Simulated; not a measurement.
**V_Cs in CsH (Fm-3m), charge 0**

Aim: the structure, spin and electronic states of V_Cs in CsH (Fm-3m) with charge 0. The model is a cell of 128 host atoms with 1 Cs taken out.

Calculated with an electronic-structure code; plane-wave PAW DFT, PBEsol; relaxation and single points of a defect supercell.

## (1) The structure

The cell holds 127 atoms: 63 Cs and 64 H. Cell: a = 17.676 Å, b = 17.676 Å, c = 17.676 Å, α = 60.0°, β = 60.0°, γ = 60.0°. It derives from CsH (space group Fm-3m). Nearest the centre at fractional (0.500, 0.500, 0.500): H52 at 3.12 Å, H54 at 3.12 Å, H46 at 3.12 Å, H78 at 3.12 Å, H76 at 3.12 Å, H84 at 3.12 Å, Cs55 at 4.42 Å, Cs53 at 4.42 Å.

The host's dielectric constants go in as inputs: 3.30 for the electrons alone, 9.67 with the ions, computed on the host (DFPT, PBEsol).

The cell's shortest repeat is 17.7 Å.

The run is spin-polarised, with the moment locked to 1 μB.

## (2) The atoms on their starting sites, PBEsol

The electron count is odd, so at least one spin is unpaired; this run locks the moment at 1 μB.

File q0_M1.ideal/input.yaml:

```yaml
crystal:
  lattice:
    - [0.0, 3.12476527, 3.12476527]
    - [3.12476527, 0.0, 3.12476527]
    - [3.12476527, 3.12476527, 0.0]
  atoms:
    - { symbol: Cs, position: [0.0, 0.0, 0.0] }
    - { symbol: H, position: [0.5, 0.5, 0.5] }
  supercell: [4, 4, 4]
  defects: [{ vacancy: 84 }]
basis:
  ecutwfc: 420
  xc_grid: 2
hamiltonian:
  xc: pbesol
kpoints:
  mp_grid: { grid: [1, 1, 1] }
magnetization:
  spin_polarized: true
  initial_magnetization: 1
  spin_locking: { lock_magnetization: hard }
scf:
  occupations: { method: fermi_dirac, width: 0.01 }
  max_iter: 100
output:
  forces: true
  charged_corrections:
    epsilon: 3.3
    static_epsilon: 9.67
    defect_position: [0.5, 0.5, 0.5]
  eigenvalues: true
checkpoint:
  write: "../q0_M1.ideal.run"
  compress: false
  write_wavefunctions: false
  write_every: 100000
```

On the command line:

```sh
dft run input.yaml --threads 8 --pin off --max-ram 14131MiB --backend cpu --events-out ev --progress --plain --runs-dir out
```

Numbers of over 12 decimals in the logs are rounded to 6 here.

Log:

```text
[... repeated set-up lines and file paths are left out, and long positions are rounded to six places ...]
Engine: dft, aarch64-unknown-linux-gnu
Pseudopotentials: kind: paw
Pseudopotential: Cs, paw, valence charge 9, recommended cutoff 420 eV (normal), Cs.paw
Pseudopotential: H, paw, valence charge 1, recommended cutoff 420 eV (normal), H.paw
Functional definition: PBEsol
  exchange = pbesol_x
  correlation = pbesol_c
Crystal: 127 atoms, lattice volume = 3905.370 Å³
Basis set: ecut = 420 eV, 76393 PW (Γ), exchange–correlation on 240×240×240 points (8 copies of the dense FFT grid, shifted against one another)
Bands: 443, of which v1, the nominal top of the filled ones, is band 316 counted from 1 (315 counted from 0)
Symmetry: 48 space group operations
Space group: Fm-3m (ITA 225), of the structure as read, at distance tolerance 1.6e-4 Å
Magnetic group: BNS 225.116 (UNI 1618), of the structure as read, at distance tolerance 1.6e-4 Å
k-points: 1
Non-local potential: Cs, projectors of the file, l = 0: 3, l = 1: 2, l = 2: 2, l = 3: 2
Non-local potential: H, projectors of the file, l = 0: 2, l = 1: 1
PAW form: soft (Blöchl's): semilocal exchange-correlation on the pseudo side does not see the compensation charge
PAW frozen core: Cs, regenerated for the run's functional, and the local potential with it (the file was generated under x = pbe(κ = 0.804, μ = 0.219515), c = pbe(β = 0.066725))
PAW one-centre angular grid: Cs, 194 points (default); XC on 64 Gauss nodes
PAW one-centre angular grid: H, 110 points (default); XC on 64 Gauss nodes
Initial density: superposition of atomic densities (chi_scale 0.1, normalization cell, long waves kept (reshape's long-wave potential 0.05 eV rms))
Starting moments: Σ|m| = 1 μB on 127 of 127 sites
Initial wavefunctions: pseudopotential atomic-orbital guess
Functional: x = pbesol(κ = 0.804, μ = 0.123457), c = pbesol(β = 0.046)
SCF iter   1: F=—  HF=-352956.848949 eV  |F-HF|=—  |Δ(HF+E_count)|=         —  Δρ=1.79e-2 (↑1.79e-2 ↓1.74e-2)  dr2=8.62e1  dr2_m=1.54e-2  M=1.000 μB ∫|m|=1.046 μB  β_m=0.30  ethr=3.10e-3  ⟨swp⟩=13.0  Hψ=5458  notcnv=0  defer=108
preconditioner: auto → Resta (q_TF=auto, 2.014 Å⁻¹)  ε∞=2.7  [insulator: Δε(μ)=3.240 eV  Ē_g=10.163 eV  σ=0.010 eV  W_gap=0.67  n_scr=536 (ndim 8)  ℏωp=13.4 eV  f_vac=0.001  D(μ)=66.67/eV (n_scr^D=338)  ε∞_Penn≈2.7]
spin=Collinear: Resta preconditioning applied to the charge; magnetization (m = ρ↑ − ρ↓) channel mixes plain (no charge-response kernel on spin).
SCF iter   2: F=—  HF=-352937.595653 eV  |F-HF|=—  |Δ(HF+E_count)|=    1.93e1  Δρ=1.08e-2 (↑1.08e-2 ↓1.04e-2)  dr2=3.64e1  dr2_m=6.18e-3  M=1.000 μB ∫|m|=1.049 μB  β_m=0.57  ethr=3.10e-3  ⟨swp⟩=2.0  Hψ=1140  notcnv=0  defer=175
SCF iter   3: F=—  HF=-352925.784138 eV  |F-HF|=—  |Δ(HF+E_count)|=    1.18e1  Δρ=2.69e-3 (↑2.68e-3 ↓2.69e-3)  dr2=8.22e-1  dr2_m=1.36e-4  M=1.000 μB ∫|m|=1.077 μB  β_m=0.78  ethr=3.10e-3  ⟨swp⟩=2.0  Hψ=1156  notcnv=0  defer=246
SCF iter   4: F=—  HF=-352926.374130 eV  |F-HF|=—  |Δ(HF+E_count)|=   5.90e-1  Δρ=5.11e-4 (↑4.34e-4 ↓5.11e-4)  dr2=8.52e-2  dr2_m=4.14e-4  M=1.000 μB ∫|m|=1.080 μB  β_m=0.74  ethr=1.30e-4  ⟨swp⟩=2.0  Hψ=1156  notcnv=0  defer=246
SCF iter   5: F=—  HF=-352926.395783 eV  |F-HF|=—  |Δ(HF+E_count)|=   2.17e-2  Δρ=2.31e-4 (↑1.22e-4 ↓2.31e-4)  dr2=1.27e-2  dr2_m=1.93e-4  M=1.000 μB ∫|m|=1.086 μB  β_m=0.64  ethr=1.35e-5  ⟨swp⟩=3.0  Hψ=942  notcnv=0  defer=246
SCF iter   6: F=—  HF=-352926.397924 eV  |F-HF|=—  |Δ(HF+E_count)|=   2.14e-3  Δρ=5.95e-5 (↑5.89e-5 ↓5.95e-5)  dr2=6.22e-4  dr2_m=1.66e-6  M=1.000 μB ∫|m|=1.083 μB  β_m=0.82  ethr=2.01e-6  ⟨swp⟩=2.0  Hψ=934  notcnv=0  defer=246
SCF iter   7: F=—  HF=-352926.400066 eV  |F-HF|=—  |Δ(HF+E_count)|=   2.14e-3  Δρ=7.70e-6 (↑7.44e-6 ↓7.70e-6)  dr2=2.27e-5  dr2_m=2.93e-8  M=1.000 μB ∫|m|=1.083 μB  β_m=0.91  ethr=9.86e-8  ⟨swp⟩=2.5  Hψ=1471  notcnv=0  defer=246
SCF iter   8: F=—  HF=-352926.398555 eV  |F-HF|=—  |Δ(HF+E_count)|=   1.51e-3  Δρ=2.58e-6 (↑2.43e-6 ↓2.58e-6)  dr2=2.54e-6  dr2_m=3.74e-9  M=1.000 μB ∫|m|=1.082 μB  β_m=0.96  ethr=3.60e-9  ⟨swp⟩=3.0  Hψ=1216  notcnv=0  defer=246
SCF iter   9: F=—  HF=-352926.398563 eV  |F-HF|=—  |Δ(HF+E_count)|=   8.00e-6  Δρ=8.48e-7 (↑7.88e-7 ↓8.48e-7)  dr2=3.04e-7  dr2_m=2.82e-10  M=1.000 μB ∫|m|=1.082 μB  β_m=0.98  ethr=4.02e-10  ⟨swp⟩=3.0  Hψ=1249  notcnv=0  defer=246
SCF iter  10: F=-352926.398564 eV  HF=-352926.398564 eV  |F-HF|=6.04e-8  |Δ(HF+E_count)|=   1.20e-6  Δρ=3.15e-7 (↑2.91e-7 ↓3.15e-7)  dr2=2.26e-8  dr2_m=4.35e-11  M=1.000 μB ∫|m|=1.082 μB  ethr=1.58e-11  ⟨swp⟩=28.0  Hψ=8225  notcnv=0
SCF 1 converged in 10 iterations: F = -352926.398564 eV  dr2 = 2.26e-8
  greatest PAW one-centre occupation: 0.927 electrons in one spin orbital (limit 2), on the Cs atom at site 62 (counted from 0), in its partial waves of l = 0
SCF converged after 10 iterations
Stability checked in part: among states of this total moment the steps that led to this state did not find it unstable. No probe was made; neither looks for a lower state of another moment (fixed_total_moment; see scf.lower_state_search)
Magnetization: 1.0000 μB (316.0000 up, 315.0000 down)
Absolute magnetization: 1.0813 μB (∫|ρ↑−ρ↓|, with the PAW one-centre terms)
Spin contamination: 0.0012 ħ² per cell (⟨S²⟩ above its minimum at these occupations)
Per-site moments (μB) at R_I (Å): [(0.00150737, 1.288966), (0.00025095, 1.288966), (0.000890119, 1.288966), [... 124 left out ...]
Free energy (F): -352926.398564 eV
Harris-Foulkes:  -352926.398564 eV  (|F-HF|=6.04e-8)
Internal energy: -352926.379144 eV  (E = F + TS)
E sigma→0 (E₀):  -352926.388854 eV
Entropy (-TS):   -0.019420 eV (-0.153 meV/atom)
Fermi energy:    3.657892 (↑ 4.627895, ↓ 3.657892) eV
--- Per-component energies (eV) ---
  E_band       = -3647.579456
  E_kinetic    = 9798.571947
  E_local      = -16494.387619  (includes V_loc(G=0)·N_el)
  E_nonlocal   = 2044.469097
  E_hartree    = 5547.525253
  E_xc         = -11450.542886
  E_vxc        = -8690.487151  (∫ρ·V_xc dr)
  E_paw        = -313986.012262  (= ΣΔE_a)
  E_vpaw       = -1400.726564  (= ΣTr[D̂ρ^β])
  E_aug_tail   = -0.066109  (compensation charges beyond the density's cutoff)
  E_ewald      = -28395.018649
  E_core_change = 9.082084  (= ΣΔE_core)
  E_smearing   = -0.019420  (= −TS)
  E_closure    = -0.000000  (closes the sum)
  Σ components = -352926.398564   (vs F -352926.398564, Δ=0.00e0)
--- Forces (eV/Å), atoms counted from 1 ---
  atom   1  Cs     0.00000000    -0.00000000    -0.00000000
  atom   2  H     -0.00615665    -0.00615665    -0.00615665
  [... 43 atoms left out ...]
  atom  46  H     -0.00000000    -0.00000000    -0.32785978
  [... 5 atoms left out ...]
  atom  52  H     -0.00000000    -0.32785978     0.00000000
  atom  53  Cs     0.00000000     0.16778786     0.16778786
  atom  54  H      0.32785978    -0.00000000     0.00000000
  [... 6 atoms left out ...]
  atom  61  Cs    -0.16778786     0.16778786    -0.00000000
  [... 14 atoms left out ...]
  atom  76  H     -0.32785978     0.00000000     0.00000000
  atom  77  Cs     0.16778786    -0.00000000     0.16778786
  atom  78  H     -0.00000000     0.32785978     0.00000000
  [... 4 atoms left out ...]
  atom  83  Cs     0.16778786     0.16778786     0.00000000
  atom  84  H     -0.00000000    -0.00000000     0.32785978
  [... 43 atoms left out ...]
  max |Σ_I F_I| component: 9.11e-17 eV/Å
--- Band table (eV) ---
  k-point 0 ↑: bands = ["-17.9421", "-17.9076", "-17.8964", "-17.8925", [... 435 left out ...] "8.6957", "8.6994", "8.6994", "8.6994"]
  k-point 0 ↓: bands = ["-17.9413", "-17.9068", "-17.8958", "-17.8918", [... 435 left out ...] "8.6974", "8.7034", "8.7034", "8.7034"]
```

Elapsed: 2.1 min, on 8 threads of Arm Neoverse N1, shared host; peak memory 8.4 GiB.

The largest moments in the atoms' spheres: H76 0.06, H54 0.06, H52 0.06, H46 0.06, H84 0.06, H78 0.06 μB.

## (3) Geometry

Each atom starts 0.05 Å or so off its site in a random direction: a symmetric start keeps its symmetry, and would miss off-centre moves and Jahn–Teller distortions.

q0_M1.relax/input.yaml, as its differences from q0_M1.ideal/input.yaml of step 2:

```diff
@@ -22,3 +22,3 @@
 scf:
-  occupations: { method: fermi_dirac, width: 0.01 }
+  occupations: { method: fixed }
   max_iter: 100
@@ -30,7 +30,10 @@
     defect_position: [0.5, 0.5, 0.5]
-  eigenvalues: true
+relax:
+  f_tol: 0.02
+  max_steps: 60
+  random_displacement: { amplitude: 0.05, seed: 12 }
 checkpoint:
-  write: "../q0_M1.ideal.run"
+  write: "../q0_M1.relax.run"
   compress: false
-  write_wavefunctions: false
+  write_wavefunctions: true
   write_every: 100000
```

Log:

```text
[...]
Crystal: 127 atoms, lattice volume = 3905.370 Å³
Basis set: ecut = 420 eV, 76393 PW (Γ), exchange–correlation on 240×240×240 points (8 copies of the dense FFT grid, shifted against one another)
Bands: 443, of which v1, the nominal top of the filled ones, is band 316 counted from 1 (315 counted from 0)
Symmetry: 1 space group operations
k-points: 1
[...]
Starting moments: Σ|m| = 1 μB on 127 of 127 sites
[...]
SCF iter   1: F=—  HF=-352956.830264 eV  |F-HF|=—  |Δ(HF+E_count)|=         —  Δρ=1.79e-2 (↑1.79e-2 ↓1.77e-2)  dr2=8.76e1  dr2_m=8.37e-2  M=1.000 μB ∫|m|=1.073 μB  β_m=0.30  ethr=3.10e-3  ⟨swp⟩=5.0  Hψ=2354  notcnv=0  defer=246
[...]
SCF iter  41: F=-352926.185560 eV  HF=-352926.185560 eV  |F-HF|=1.25e-7  |Δ(HF+E_count)|=   3.67e-9  Δρ=1.22e-6 (↑1.28e-7 ↓1.22e-6)  dr2=1.81e-7  dr2_m=1.40e-8  M=1.000 μB ∫|m|=1.104 μB  ethr=2.52e-10  ⟨swp⟩=1.0  Hψ=894  notcnv=0
SCF 1 converged in 41 iterations: F = -352926.185560 eV  dr2 = 1.81e-7
[...]
relax step   1: F+E_penalty+E_count = -352926.18555957 eV  Δ(F+E_penalty+E_count) = +0.000e0 eV  max|allowed force component| = 3.654e-1 eV/Å  Δτ_max = 0.0000 Å  (41 SCF iters, dr2 threshold 1.00e-5 eV, accepted)
[...]
relax step   2: F+E_penalty+E_count = -352926.75385852 eV  Δ(F+E_penalty+E_count) = -5.683e-1 eV  max|allowed force component| = 1.319e-1 eV/Å  Δτ_max = 0.1949 Å  (41 SCF iters, dr2 threshold 8.34e-6 eV, accepted)
relax step   3: F+E_penalty+E_count = -352926.83675709 eV  Δ(F+E_penalty+E_count) = -8.290e-2 eV  max|allowed force component| = 2.113e-2 eV/Å  Δτ_max = 0.1394 Å  (37 SCF iters, dr2 threshold 1.09e-6 eV, accepted)
[...]
relax step   4: F+E_penalty+E_count = -352926.83870547 eV  Δ(F+E_penalty+E_count) = -1.948e-3 eV  max|allowed force component| = 1.824e-3 eV/Å  Δτ_max = 0.0198 Å  (31 SCF iters, accepted)
NSCF: frozen V_eff on 1 k-points
the search or the solves at the SCF's close may have found levels that the self-consistency loop had missed (the run counts none). By its estimate they hold under 1e-12 electrons; where the run keeps them, the occupations were computed again with them
the band table was solved once a step of the walk had ended and its energy, with any forces and stress, was formed, with the checks that follow a solve (4648 applications of the Hamiltonian). They found nothing against the state; [...]
WARN: a fill by count may have filled part of one level: at k-index 0 in the ↓ solve channel the highest filled band, 3.604609 eV, and the lowest empty band, 3.604914 eV, stand 3.049e-4 eV apart, within the solve's uncertainty, 3.162e-4 eV. [...]
SCF converged after 31 iterations
[...]
Magnetization: 1.0000 μB (316.0000 up, 315.0000 down)
Absolute magnetization: 1.1082 μB (∫|ρ↑−ρ↓|, with the PAW one-centre terms)
[...]
Per-site moments (μB) at R_I (Å): [(0.00222476, 1.270772), (-6.636248746069097e-5, 1.287365), (0.00117124, 1.284673), [... 124 left out ...]
Free energy (F): -352926.838705 eV
[...]
Internal energy: -352926.838705 eV  (E = F + TS)
E sigma→0 (E₀):  -352926.838705 eV
Fermi energy:    3.604609 (↑ 3.598676, ↓ 3.604609) eV
[...]
--- Forces (eV/Å), atoms counted from 1 ---
  atom   1  Cs    -0.00003757     0.00013036    -0.00020154
  atom   2  H     -0.00028744    -0.00029577     0.00002249
  [... 43 atoms left out ...]
  atom  46  H      0.00023905     0.00000709    -0.00036975
  [... 5 atoms left out ...]
  atom  52  H      0.00038919     0.00120937    -0.00076548
  atom  53  Cs    -0.00042829    -0.00019670    -0.00060332
  atom  54  H      0.00064610    -0.00000895     0.00046249
  [... 6 atoms left out ...]
  atom  61  Cs    -0.00055974     0.00084628     0.00043676
  [... 14 atoms left out ...]
  atom  76  H      0.00019144     0.00107261     0.00016335
  atom  77  Cs    -0.00012395    -0.00029088    -0.00018396
  atom  78  H      0.00033703     0.00044360    -0.00083558
  [... 4 atoms left out ...]
  atom  83  Cs    -0.00030510    -0.00002357    -0.00028071
  atom  84  H     -0.00029496    -0.00009447    -0.00146852
  [... 43 atoms left out ...]
  max |Σ_I F_I| component: 2.62e-7 eV/Å
--- Band table (eV) ---
[...]
--- Relaxed structure (4 steps of the walk, 4 accepted, 0 SCFs on fresh bases) ---
  F+E_penalty+E_count = -352926.83870547 eV   max|allowed force component| = 1.824e-3 eV/Å
  atoms:
    - { symbol: Cs, position: [-1.8397484920920693e-5, -7.939426000927853e-5, 5.869895140507013e-5] }
    - { symbol: H, position: [0.124797, 0.124670, 0.125066] }
    [... 43 atoms left out ...]
    - { symbol: H, position: [0.363889, 0.363938, 0.636236] }
    [... 5 atoms left out ...]
    - { symbol: H, position: [0.363837, 0.636205, 0.363918] }
    - { symbol: Cs, position: [0.256564, 0.499951, 0.500076] }
    - { symbol: H, position: [0.363745, 0.635814, 0.636168] }
    [... 6 atoms left out ...]
    - { symbol: Cs, position: [0.256739, 0.742940, 0.500179] }
    [... 14 atoms left out ...]
    - { symbol: H, position: [0.636011, 0.363969, 0.363916] }
    - { symbol: Cs, position: [0.499919, 0.256568, 0.500049] }
    - { symbol: H, position: [0.636095, 0.363795, 0.635983] }
    [... 4 atoms left out ...]
    - { symbol: Cs, position: [0.499813, 0.499973, 0.256648] }
    - { symbol: H, position: [0.636132, 0.636061, 0.363852] }
    [... 43 atoms left out ...]
```

The job ended after 12 min (8 threads; peak memory 8.7 GiB; 1.6 h of CPU time).

Relaxation path:

```
step  energy less that of the first step (eV)  largest force component (eV/Å)
   1                                   0.0000                          0.3654
   2                                  -0.5683                          0.1319
   3                                  -0.6512                          0.0211
   4                                  -0.6531                          0.0018
```

The atoms that moved most (Å, from the sites as typed, ahead of the random displacement, the mean shift of all atoms taken out):

```
 atom      dx      dy      dz  length
  H84  -0.002  -0.001   0.280   0.280
  H52   0.001  -0.279   0.003   0.279
  H76  -0.277  -0.002   0.002   0.277
  H78  -0.003   0.275   0.001   0.275
  H46   0.002   0.001  -0.275   0.275
  H54   0.274  -0.002  -0.003   0.274
 Cs79   0.000  -0.088   0.088   0.125
Cs108   0.086  -0.088   0.001   0.123
```

The largest force component ends at 0.0018 eV/Å, within the tolerance of 0.02 eV/Å. The energy fell by 0.65 eV, counted from the randomly displaced start.

Neighbours of the ideal centre at the end:

```
 atom  distance (Å)
  H54         3.400
  H78         3.401
  H76         3.401
  H46         3.402
  H84         3.402
  H52         3.403
 Cs90         4.294
Cs114         4.295
Cs108         4.296
 Cs79         4.297
 Cs61         4.297
 Cs92         4.299
 Cs55         4.301
 Cs86         4.302
 Cs53         4.303
 Cs77         4.303
```

(Continued in part 2 of 3.)

[Logs are printed without paths, hosts, clocks, repeated set-up lines and the standing remarks that a program may print on its own settings, such as how far it seeks lower states.]

[Hosts, paths, dates, database ids (printed as entryN), source tags and the programs' standing remarks are cut or masked in the printed files.]

[A defect's name tells the site on which it was built; relaxed atoms can leave that site.]

[For some hosts the program warned that the k-mesh of the response run may be too coarse for force constants and the static dielectric constant; such warnings are not shown here.]
